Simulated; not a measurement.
# Angle-resolved view of the (100) face of fcc Ag (8-atom slab)

How far below the vacuum do the levels of the (100) face of fcc Ag (8-atom slab) lie, and where along the normal do they sit? Spin–orbit coupling is left out of the bands unless a step names it.

From the literature, measured:
- Work function, bare Ag(001) substrate: 4.36 eV (photoemission secondary electron cut-off; sputtered and annealed single crystal in UHV). “Tunable Energy Level Alignment in the Multilayers of Carboxylic Acids on Silver”, 2022, arxiv:2204.02141.
- Work function, clean Ag(100) surface: 4.38 eV (synchrotron photoelectron spectroscopy, secondary electron cut-off; sputtered and annealed single crystal in UHV). “Robust Dipolar Layers between Organic Semiconductors and Silver for Energy-Level Alignment”, 2023, arxiv:2312.08233.
- Work function, clean Ag(100): 4.64 eV (photoelectric measurement; bulk silver surface, earlier work; Literature value quoted for comparison). Quoted in “Spatial inhomogeneity and temporal dynamics of a 2D electron gas in interaction with a 2D adatom gas”, 2016, arxiv:1610.05007.

Calculated with an electronic-structure code; DFT, PBEsol, plane-wave PAW, default files, scalar-relativistic.

## (1) The starting structure

The cell holds 8 atoms: 8 Ag. Cell: a = 2.889 Å, b = 4.085 Å, c = 27.299 Å, α = 90.0°, β = 90.0°, γ = 135.0°. It derives from Ag. How the cell was made: stoichiometric; both faces alike. Regions: L1, 1 atom (1 Ag); L2, 1 atom (1 Ag); L3, 1 atom (1 Ag); mid, 2 atoms (2 Ag); rest, 3 atoms (3 Ag). Vacuum lies along c.

## (2) Relaxation

Levels and vacuum steps follow bond lengths, so the atoms are relaxed first. 2 atoms are held to stand for the bulk.

Contents of input.yaml:

```yaml
crystal:
  lattice:
    - [2.8888847545, 0.0, 0.0]
    - [-2.8888847545, 2.8888847545, 0.0]
    - [0.0, 0.0, 27.29925]
  atoms:
    - { symbol: Ag, position: [1.0, 1.0, 0.761898221] }
    - { symbol: Ag, position: [1.0, 0.5, 0.687070158] }
    - { symbol: Ag, position: [1.0, 1.0, 0.612242095] }
    - { symbol: Ag, position: [1.0, 0.5, 0.537414032] }
    - { symbol: Ag, position: [1.0, 1.0, 0.462585968] }
    - { symbol: Ag, position: [1.0, 0.5, 0.387757905] }
    - { symbol: Ag, position: [1.0, 1.0, 0.312929842] }
    - { symbol: Ag, position: [1.0, 0.5, 0.238101779] }
kpoints:
  mp_grid: { grid: [14, 14, 1] }
scf:
  occupations: { method: fermi_dirac, width: 0.05 }
  n_extra_bands: 8
hamiltonian:
  xc: pbesol
  pseudopotentials: { kind: paw }
output:
  forces: true
  write_potential: true
  volumetric_format: []
relax:
  f_tol: 0.03
  max_steps: 45
  constraints: [{ sites: [3, 4] }]
```

The run is started by

```bash
> dft run input.yaml --threads 4 --pin off --max-ram 12288MiB --backend cpu --events-out ev --progress --plain --runs-dir out
```

Numbers of over 12 decimals in the logs are rounded to 6 here.

The log of the run:

```text
scf.n_extra_bands = 8 over 76 filled bands (N_el = 152.0): the run solves 84 bands
Engine: dft, aarch64-unknown-linux-gnu
Pseudopotentials: kind: paw
Pseudopotential: Ag, paw, valence charge 19, recommended cutoff 420 eV (normal), Ag.paw
Functional definition: PBEsol
  exchange = pbesol_x
  correlation = pbesol_c
Crystal: 8 atoms, lattice volume = 227.830 Å³
Basis set: ecut = 420 eV, 4423 PW (Γ), exchange–correlation on 40×60×384 points (8 copies of the dense FFT grid, shifted against one another)
Bands: 84, of which v1, the nominal top of the filled ones, is band 76 counted from 1 (75 counted from 0)
Symmetry: 16 space group operations
Space group: P4/nmm (ITA 129), of the structure as read, at distance tolerance 6.1e-5 Å
k-points: 36 of 196
Non-local potential: Ag, projectors of the file, l = 0: 3, l = 1: 2, l = 2: 2, l = 3: 1
PAW form: soft (Blöchl's): semilocal exchange-correlation on the pseudo side does not see the compensation charge
PAW frozen core: Ag, regenerated for the run's functional, and the local potential with it (the file was generated under x = pbe(κ = 0.804, μ = 0.219515), c = pbe(β = 0.066725))
PAW one-centre angular grid: Ag, 590 points (default); XC on 64 Gauss nodes
Initial density: superposition of atomic densities (neutral atoms: chi_scale 0, normalization atom), corrected by the library's trained network
Initial wavefunctions: pseudopotential atomic-orbital guess
Functional: x = pbesol(κ = 0.804, μ = 0.123457), c = pbesol(β = 0.046)
SCF iter   1: F=—  HF=-60176.820548 eV  |F-HF|=—  |Δ(HF+E_count)|=         —  Δρ=7.73e-3  dr2=1.99e-1  ethr=1.77e-3  ⟨swp⟩=6.2  Hψ=11216  notcnv=0  defer=6
preconditioner: auto → LDOS  [metal: Δε(μ)=0.096 eV  Ē_g=7.491 eV  σ=0.050 eV  W_gap=0.44  n_scr=66 (ndim 8)  ℏωp=23.1 eV  f_vac=0.374  D(μ)=2.13/eV (n_scr^D=10)  β→1.0]
SCF iter   2: F=—  HF=-60176.863516 eV  |F-HF|=—  |Δ(HF+E_count)|=   4.30e-2  Δρ=1.20e-2  dr2=2.63e-1  ethr=1.31e-4  ⟨swp⟩=2.6  Hψ=6826  notcnv=0  defer=52
SCF iter   3: F=—  HF=-60176.784357 eV  |F-HF|=—  |Δ(HF+E_count)|=   7.92e-2  Δρ=1.45e-3  dr2=4.06e-3  ethr=1.31e-4  ⟨swp⟩=2.0  Hψ=5551  notcnv=0  defer=52
SCF iter   4: F=—  HF=-60176.783062 eV  |F-HF|=—  |Δ(HF+E_count)|=   1.29e-3  Δρ=2.02e-4  dr2=8.96e-5  ethr=2.67e-6  ⟨swp⟩=3.1  Hψ=6395  notcnv=0  defer=52
iter 5 did not close the SCF: its close was put off for the readings that it lacked (scf_convergence_deferred on its scf_iter line)
SCF iter   5: F=-60176.783040 eV  HF=-60176.783043 eV  |F-HF|=2.18e-6  |Δ(HF+E_count)|=   1.92e-5  Δρ=5.08e-5  dr2=4.55e-6  ethr=5.89e-8  ⟨swp⟩=2.4  Hψ=5336  notcnv=0  defer=52
SCF iter   6: F=-60176.783043 eV  HF=-60176.783043 eV  |F-HF|=3.80e-8  |Δ(HF+E_count)|=   1.08e-8  Δρ=1.65e-5  dr2=3.26e-7  ethr=2.99e-9  ⟨swp⟩=9.1  Hψ=24606  notcnv=0
SCF 1 converged in 6 iterations: F = -60176.783043 eV  dr2 = 3.26e-7
  greatest PAW one-centre occupation: 1.001 electrons in one spin orbital (limit 2), on the Ag atom at site 5 (counted from 0), in its partial waves of l = 0
relax step   1: F+E_penalty+E_count = -60176.78304254 eV  Δ(F+E_penalty+E_count) = +0.000e0 eV  max|allowed force component| = 2.637e-1 eV/Å  Δτ_max = 0.0000 Å  (6 SCF iters, dr2 threshold 2.25e-5 eV, accepted)
Initial density: handed on by an earlier stage of this run
Initial wavefunctions: those handed on with the density
iter 1 solved again at ethr=5.80e-5 eV; its pass at ethr=3.10e-3 eV (dr2=8.82e-2 eV) is discarded
SCF iter   1: F=—  HF=-60176.849654 eV  |F-HF|=—  |Δ(HF+E_count)|=         —  Δρ=6.46e-3  dr2=9.60e-2  ethr=5.80e-5  ⟨swp⟩=2.0  Hψ=12526  notcnv=0  defer=53
preconditioner: auto → LDOS  [metal: Δε(μ)=0.045 eV  Ē_g=7.665 eV  σ=0.050 eV  W_gap=0.22  n_scr=66 (ndim 8)  ℏωp=23.1 eV  f_vac=0.387  D(μ)=2.20/eV (n_scr^D=10)  β→1.0]
SCF iter   2: F=—  HF=-60176.851449 eV  |F-HF|=—  |Δ(HF+E_count)|=   1.80e-3  Δρ=7.13e-3  dr2=1.54e-1  ethr=5.80e-5  ⟨swp⟩=2.1  Hψ=5722  notcnv=0  defer=53
SCF iter   3: F=—  HF=-60176.815789 eV  |F-HF|=—  |Δ(HF+E_count)|=   3.57e-2  Δρ=1.31e-3  dr2=7.12e-3  ethr=5.80e-5  ⟨swp⟩=2.1  Hψ=5965  notcnv=0  defer=57
SCF iter   4: F=—  HF=-60176.815199 eV  |F-HF|=—  |Δ(HF+E_count)|=   5.90e-4  Δρ=6.86e-4  dr2=1.18e-3  ethr=4.69e-6  ⟨swp⟩=2.2  Hψ=5844  notcnv=0  defer=55
SCF iter   5: F=—  HF=-60176.814971 eV  |F-HF|=—  |Δ(HF+E_count)|=   2.29e-4  Δρ=1.62e-4  dr2=9.84e-5  ethr=7.76e-7  ⟨swp⟩=2.0  Hψ=4364  notcnv=0  defer=55
SCF iter   6: F=—  HF=-60176.814954 eV  |F-HF|=—  |Δ(HF+E_count)|=   1.66e-5  Δρ=4.83e-5  dr2=7.18e-6  ethr=6.47e-8  ⟨swp⟩=2.0  Hψ=4805  notcnv=0  defer=55
SCF iter   7: F=-60176.814953 eV  HF=-60176.814953 eV  |F-HF|=1.92e-8  |Δ(HF+E_count)|=   6.48e-7  Δρ=9.40e-6  dr2=2.48e-7  ethr=2.86e-9  ⟨swp⟩=11.0  Hψ=23843  notcnv=0
SCF 2 converged in 7 iterations: F = -60176.814953 eV  dr2 = 2.48e-7
relax step   2: F+E_penalty+E_count = -60176.81495328 eV  Δ(F+E_penalty+E_count) = -3.191e-2 eV  max|allowed force component| = 9.185e-2 eV/Å  Δτ_max = 0.1916 Å  (7 SCF iters, dr2 threshold 4.35e-6 eV, accepted)
SCF iter   1: F=—  HF=-60176.817800 eV  |F-HF|=—  |Δ(HF+E_count)|=         —  Δρ=7.82e-4  dr2=1.32e-3  ethr=1.11e-5  ⟨swp⟩=3.5  Hψ=6842  notcnv=0  defer=55
preconditioner: auto → LDOS  [metal: Δε(μ)=0.030 eV  Ē_g=7.666 eV  σ=0.050 eV  W_gap=0.15  n_scr=66 (ndim 8)  ℏωp=23.1 eV  f_vac=0.386  D(μ)=2.19/eV (n_scr^D=10)  β→1.0]
SCF iter   2: F=—  HF=-60176.817853 eV  |F-HF|=—  |Δ(HF+E_count)|=   5.32e-5  Δρ=8.16e-4  dr2=2.19e-3  ethr=8.71e-7  ⟨swp⟩=2.7  Hψ=6640  notcnv=0  defer=55
SCF iter   3: F=—  HF=-60176.817395 eV  |F-HF|=—  |Δ(HF+E_count)|=   4.58e-4  Δρ=2.28e-4  dr2=1.48e-4  ethr=8.71e-7  ⟨swp⟩=2.0  Hψ=5546  notcnv=0  defer=55
SCF iter   4: F=—  HF=-60176.817379 eV  |F-HF|=—  |Δ(HF+E_count)|=   1.57e-5  Δρ=1.27e-4  dr2=3.13e-5  ethr=9.76e-8  ⟨swp⟩=2.4  Hψ=5589  notcnv=0  defer=55
SCF iter   5: F=—  HF=-60176.817376 eV  |F-HF|=—  |Δ(HF+E_count)|=   2.98e-6  Δρ=3.27e-5  dr2=2.50e-6  ethr=2.06e-8  ⟨swp⟩=2.0  Hψ=4453  notcnv=0  defer=55
SCF iter   6: F=—  HF=-60176.817375 eV  |F-HF|=—  |Δ(HF+E_count)|=   6.70e-7  Δρ=1.14e-5  dr2=2.66e-7  ethr=1.65e-9  ⟨swp⟩=2.0  Hψ=5434  notcnv=0  defer=55
SCF iter   7: F=-60176.817375 eV  HF=-60176.817375 eV  |F-HF|=1.18e-8  |Δ(HF+E_count)|=   7.28e-8  Δρ=2.62e-6  dr2=1.59e-8  ethr=6.58e-11  ⟨swp⟩=9.9  Hψ=21172  notcnv=0
SCF 3 converged in 7 iterations: F = -60176.817375 eV  dr2 = 1.59e-8
relax step   3: F+E_penalty+E_count = -60176.81737511 eV  Δ(F+E_penalty+E_count) = -2.422e-3 eV  max|allowed force component| = 4.553e-3 eV/Å  Δτ_max = 0.0279 Å  (7 SCF iters, accepted)
NSCF: frozen V_eff on 36 k-points
the search or the solves at the SCF's close seem to have found levels that the self-consistency loop had missed (the run counts 1). By its estimate they hold under 1e-12 electrons; where the run keeps them, the occupations were computed again with them
WARN: The output density's exchange-correlation potential varies sharply where the density is thin. Do not read a vacuum level from v_tot or v_xc, or from such a field of the output density. On a cell that repeats whose density bears no net charge and no dipole along the vacuum's axis use v_es (v_loc + v_h of the components); under efield.dipole_correction with no amplitude use v_es + v_field, which holds any externa [...]
SCF converged after 7 iterations
Free energy (F): -60176.817375 eV
Harris-Foulkes:  -60176.817375 eV  (|F-HF|=1.18e-8)
Internal energy: -60176.799762 eV  (E = F + TS)
E sigma→0 (E₀):  -60176.808569 eV
Entropy (-TS):   -0.017613 eV (-2.202 meV/atom)
Fermi energy:    8.549566 eV
--- Per-component energies (eV) ---
  E_band       = -3198.045278
  E_kinetic    = 4218.656408
  E_local      = -215009.580147  (includes V_loc(G=0)·N_el)
  E_nonlocal   = 661.206242
  E_hartree    = 106047.988537
  E_xc         = -1467.926140
  E_vxc        = -1872.816371  (∫ρ·V_xc dr)
  E_paw        = -30677.487048  (= ΣΔE_a)
  E_vpaw       = -3291.512291  (= ΣTr[D̂ρ^β])
  E_aug_tail   = 0.002381  (compensation charges beyond the density's cutoff)
  E_ewald      = 76047.758092
  E_core_change = 2.581912  (= ΣΔE_core)
  E_smearing   = -0.017613  (= −TS)
  E_closure    = -0.000000  (closes the sum)
  Σ components = -60176.817375   (vs F -60176.817375, Δ=0.00e0)
--- Forces (eV/Å), atoms counted from 1 ---
  atom   1  Ag    -0.00000000    -0.00000000    -0.00390845
  atom   2  Ag    -0.00000000    -0.00000000     0.00382775
  atom   3  Ag    -0.00000000    -0.00000000     0.00455303
  atom   4  Ag    -0.00000000    -0.00000000    -0.14649912
  atom   5  Ag    -0.00000000    -0.00000000     0.14649912
  atom   6  Ag    -0.00000000    -0.00000000    -0.00455303
  atom   7  Ag    -0.00000000    -0.00000000    -0.00382775
  atom   8  Ag    -0.00000000    -0.00000000     0.00390845
  max |Σ_I F_I| component: 3.04e-17 eV/Å
--- Band table (eV; the first three rows and the last of 36) ---
  k-point 0: bands = [... 72 lower, 5.6502, 5.6585, 5.6585, 5.8307, 5.8307, 6.6267, 8.0943, 9.4452, ... 4 higher]
  k-point 1: bands = [... 72 lower, 5.5972, 5.6051, 5.7188, 5.7526, 5.8277, 6.8733, 8.3049, 9.6457, ... 4 higher]
  k-point 2: bands = [... 72 lower, 5.5302, 5.6497, 5.7641, 5.7949, 6.1498, 7.3883, 8.8226, 10.1780, ... 4 higher]
  k-point 35: bands = [... 72 lower, 10.3053, 10.3053, 11.1172, 11.1172, 12.3056, 12.3056, 13.6321, 13.6321, ... 4 higher]
--- Relaxed structure (3 steps of the walk, 3 accepted, 0 SCFs on fresh bases) ---
  F+E_penalty+E_count = -60176.81737511 eV   max|allowed force component| = 4.553e-3 eV/Å
  atoms:
    - { symbol: Ag, position: [1.0, 1.0, 0.755901] }
    - { symbol: Ag, position: [1.0, 0.5, 0.684027] }
    - { symbol: Ag, position: [1.0, 1.0, 0.610541] }
    - { symbol: Ag, position: [1.0, 0.5, 0.537414] }
    - { symbol: Ag, position: [1.0, 1.0, 0.462586] }
    - { symbol: Ag, position: [1.0, 0.5, 0.389459] }
    - { symbol: Ag, position: [1.0, 1.0, 0.315973] }
    - { symbol: Ag, position: [1.0, 0.5, 0.244099] }
```

Run time: 28 s. Hardware: 4 threads of Arm Neoverse V1, shared host; peak memory 1 GiB; 1.8 min of CPU time.

The steps of the relaxation:

```
step  energy less that of the first step (eV)  largest force component (eV/Å)
   1                                   0.0000                          0.2637
   2                                  -0.0319                          0.0919
   3                                  -0.0343                          0.0046
```

Forces are held to the 16 operations that the run works with; a distortion that breaks them can't arise in this run.

The atoms that moved most (Å):

```
atom     dx     dy      dz  length
 Ag8  0.000  0.000   0.164   0.164
 Ag1  0.000  0.000  -0.164   0.164
 Ag7  0.000  0.000   0.083   0.083
 Ag2  0.000  0.000  -0.083   0.083
 Ag6  0.000  0.000   0.046   0.046
 Ag3  0.000  0.000  -0.046   0.046
```

Numbers from this step:

```yaml
free_energy: -60176.8174 eV
energy_at_zero_smearing: -60176.8086 eV
smearing_term_ts: 0.01761 eV
fermi_energy: 8.550 eV
symmetry_operations: 16
work_function_upper_face: 4.381 eV
work_function_lower_face: 4.381 eV
```

The relaxation ends 4.3 meV an atom lower, with a largest force component of 0.0046 eV/Å on the free atoms.

## (3) Layer-resolved bands, DOS and potential

This is the main run. States are solved along the surface zone's path and weighed by where they lie along the normal, since photoemission sees the top layers.

Contents of input.yaml:

```yaml
crystal:
  lattice:
    - [2.8888847545, 0.0, 0.0]
    - [-2.8888847545, 2.8888847545, 0.0]
    - [0.0, 0.0, 27.29925]
  atoms:
    - { symbol: Ag, position: [1.0, 1.0, 0.7559012459] }
    - { symbol: Ag, position: [1.0, 0.5, 0.6840266098] }
    - { symbol: Ag, position: [1.0, 1.0, 0.6105408657] }
    - { symbol: Ag, position: [1.0, 0.5, 0.537414032] }
    - { symbol: Ag, position: [1.0, 1.0, 0.462585968] }
    - { symbol: Ag, position: [1.0, 0.5, 0.3894591343] }
    - { symbol: Ag, position: [1.0, 1.0, 0.3159733902] }
    - { symbol: Ag, position: [1.0, 0.5, 0.2440987541] }
kpoints:
  mp_grid: { grid: [18, 18, 1] }
scf:
  occupations: { method: fermi_dirac, width: 0.05 }
  n_extra_bands: 9
hamiltonian:
  xc: pbesol
  pseudopotentials: { kind: paw }
output:
  forces: true
  write_potential: true
  volumetric_format: []
  efg: { contact_densities: true }
  dos:
    projected: true
    de: 0.05
    e_range: [-30, 12]
    method: { smearing: { sigma: 0.15, scheme: gaussian } }
  eigenstates:
    kpoints:
      - [0.5, 0.0, 0.0]
      - [0.45833333, 0.0, 0.0]
      - [0.41666667, 0.0, 0.0]
      - [0.375, 0.0, 0.0]
      - [0.33333333, 0.0, 0.0]
      - [0.29166667, 0.0, 0.0]
      # [... 29 more points ...]
      - [0.05555556, 0.05555556, 0.0]
      - [0.02777778, 0.02777778, 0.0]
    e_range: [-8.0, 4.0]
    unfold:
      supercell_matrix: [[1, 0, 0], [0, 1, 0], [0, 0, 1]]
      layers:
        axis: 3
        edges: [0.097575, 0.352716, 0.391382, 0.608618, 0.647283, 0.902424]
```

The log of the run:

```text
[...]
Ag: output.efg is read without spin–orbit coupling, which moves field gradients at and beside such atoms by some per cent and up to a factor of two; PAW files take it under magnetization.noncollinear and magnetization.spin_orbit
[...]
Crystal: 8 atoms, lattice volume = 227.830 Å³
Basis set: ecut = 420 eV, 4423 PW (Γ), exchange–correlation on 40×60×384 points (8 copies of the dense FFT grid, shifted against one another)
Bands: 85, of which v1, the nominal top of the filled ones, is band 76 counted from 1 (75 counted from 0)
Symmetry: 16 space group operations
[...]
k-points: 55 of 324
[...]
SCF iter   1: F=—  HF=-60176.854773 eV  |F-HF|=—  |Δ(HF+E_count)|=         —  Δρ=7.79e-3  dr2=2.79e-1  ethr=1.77e-3  ⟨swp⟩=6.2  Hψ=17377  notcnv=0  defer=20
[...]
SCF iter   8: F=-60176.816684 eV  HF=-60176.816684 eV  |F-HF|=1.00e-8  |Δ(HF+E_count)|=   1.06e-7  Δρ=2.52e-6  dr2=2.25e-8  ethr=6.58e-11  ⟨swp⟩=14.5  Hψ=38667  notcnv=0
SCF 1 converged in 8 iterations: F = -60176.816684 eV  dr2 = 2.25e-8
[...]
NSCF: frozen V_eff on 37 k-points
[...]
SCF converged after 8 iterations
Free energy (F): -60176.816684 eV
[...]
Internal energy: -60176.798358 eV  (E = F + TS)
E sigma→0 (E₀):  -60176.807521 eV
Entropy (-TS):   -0.018326 eV (-2.291 meV/atom)
Fermi energy:    8.572488 eV
[...]
--- Forces (eV/Å), atoms counted from 1 ---
  atom   1  Ag     0.00000000     0.00000000     0.00901662
  atom   2  Ag     0.00000000     0.00000000     0.00164624
  atom   3  Ag     0.00000000     0.00000000     0.01493065
  atom   4  Ag     0.00000000    -0.00000000    -0.15553257
  atom   5  Ag     0.00000000    -0.00000000     0.15553257
  atom   6  Ag     0.00000000     0.00000000    -0.01493065
  atom   7  Ag    -0.00000000     0.00000000    -0.00164624
  atom   8  Ag    -0.00000000     0.00000000    -0.00901662
  max |Σ_I F_I| component: 1.91e-17 eV/Å
--- PAW observables at the nuclei: V_zz in 10²¹ V/m², potentials from the cell's mean, atoms counted from 1 ---
  atom   1  Ag V_zz =    +4.489701   η = 0.0000   by run symmetry: allowed
            electrostatic potential = -7473.914450 V   contact ρ = 947003.029850 e/Å³
  atom   2  Ag V_zz =    -0.823231   η = 0.0000   by run symmetry: allowed
            electrostatic potential = -7473.620968 V   contact ρ = 946999.647149 e/Å³
  atom   3  Ag V_zz =    +0.107911   η = 0.0000   by run symmetry: allowed
            electrostatic potential = -7473.645885 V   contact ρ = 947000.927973 e/Å³
  atom   4  Ag V_zz =    -0.063526   η = 0.0000   by run symmetry: allowed
            electrostatic potential = -7473.652663 V   contact ρ = 947000.942910 e/Å³
  atom   5  Ag V_zz =    -0.063526   η = 0.0000   by run symmetry: allowed
            electrostatic potential = -7473.652663 V   contact ρ = 947000.942910 e/Å³
  atom   6  Ag V_zz =    +0.107911   η = 0.0000   by run symmetry: allowed
            electrostatic potential = -7473.645885 V   contact ρ = 947000.927973 e/Å³
  atom   7  Ag V_zz =    -0.823231   η = 0.0000   by run symmetry: allowed
            electrostatic potential = -7473.620968 V   contact ρ = 946999.647149 e/Å³
  atom   8  Ag V_zz =    +4.489701   η = 0.0000   by run symmetry: allowed
            electrostatic potential = -7473.914450 V   contact ρ = 947003.029850 e/Å³
--- Band table (eV; the first three rows and the last of 55) ---
  k-point 0: bands = [... 72 lower, 5.6419, 5.6523, 5.6523, 5.8181, 5.8181, 6.6200, 8.0884, 9.4464, ... 5 higher]
  k-point 1: bands = [... 72 lower, 5.5994, 5.6148, 5.6944, 5.7365, 5.8174, 6.7780, 8.2192, 9.5692, ... 5 higher]
  k-point 2: bands = [... 72 lower, 5.5517, 5.6065, 5.7411, 5.8028, 5.9431, 7.1349, 8.5604, 9.9091, ... 5 higher]
  k-point 54: bands = [... 72 lower, 10.2899, 10.2899, 11.1085, 11.1085, 12.2963, 12.2963, 13.6232, 13.6232, ... 5 higher]
```

The job ended after 29 s (4 threads; peak memory 1.2 GiB).

This step gave:

```yaml
free_energy: -60176.8167 eV
energy_at_zero_smearing: -60176.8075 eV
smearing_term_ts: 0.01833 eV
fermi_energy: 8.572 eV
zero_of_energy: Fermi level
share_of_occupied_states_in_no_projected_shell: 0.0113 of the occupied states in the window
dos_at_the_fermi_level: 2.264 states/eV/cell
work_function_upper_face: 4.374 eV
work_function_lower_face: 4.374 eV
```

A(k,E), total over k along the path and E. Zero: Fermi level.

Ten even steps from '0' (0.1 eV⁻¹) to '9' (18.8 eV⁻¹), each cell a mean:
```
100000000000000000001000000000
010000000001000100110000000010
100000000000000000110000000000
000000000000001000010000000000
000000000000101000110000000010
000000000000121000010000000001
000000000000121000000000000002
000000000000231000000000000002
000000000000001000000000000000
000000000000100100000000000010
100101000000000000001000000000
862222344333221222332223443332
799435777656777667666557775567
347986788854444478644678888544
122477554576545743687765545764
223457756899998643336886568999
224674333334567654446543333355
455775323332223576556543233322
666223444433333445653344444333
320001232122221000000012321222
000000100100000000000011001000
000000111000000000000001110000
```
Columns: k along the path (Å⁻¹) from 0 to 6.14 (not evenly spaced); rows upwards: E (eV) from -7.7 to 2.76.

(Continued in part 2 of 2.)

[Logs are printed without paths, hosts, clocks, repeated set-up lines and the standing remarks that a program may print on its own settings, such as how far it seeks lower states.]

[Hosts, paths, dates, database ids (printed as entryN), source tags and the programs' standing remarks are cut or masked in the printed files.]

[Maps of the electrostatic potential energy from the program leave out the sawtooth potential of an applied field or a dipole correction, so their vacuum need not be flat; work functions include it.]
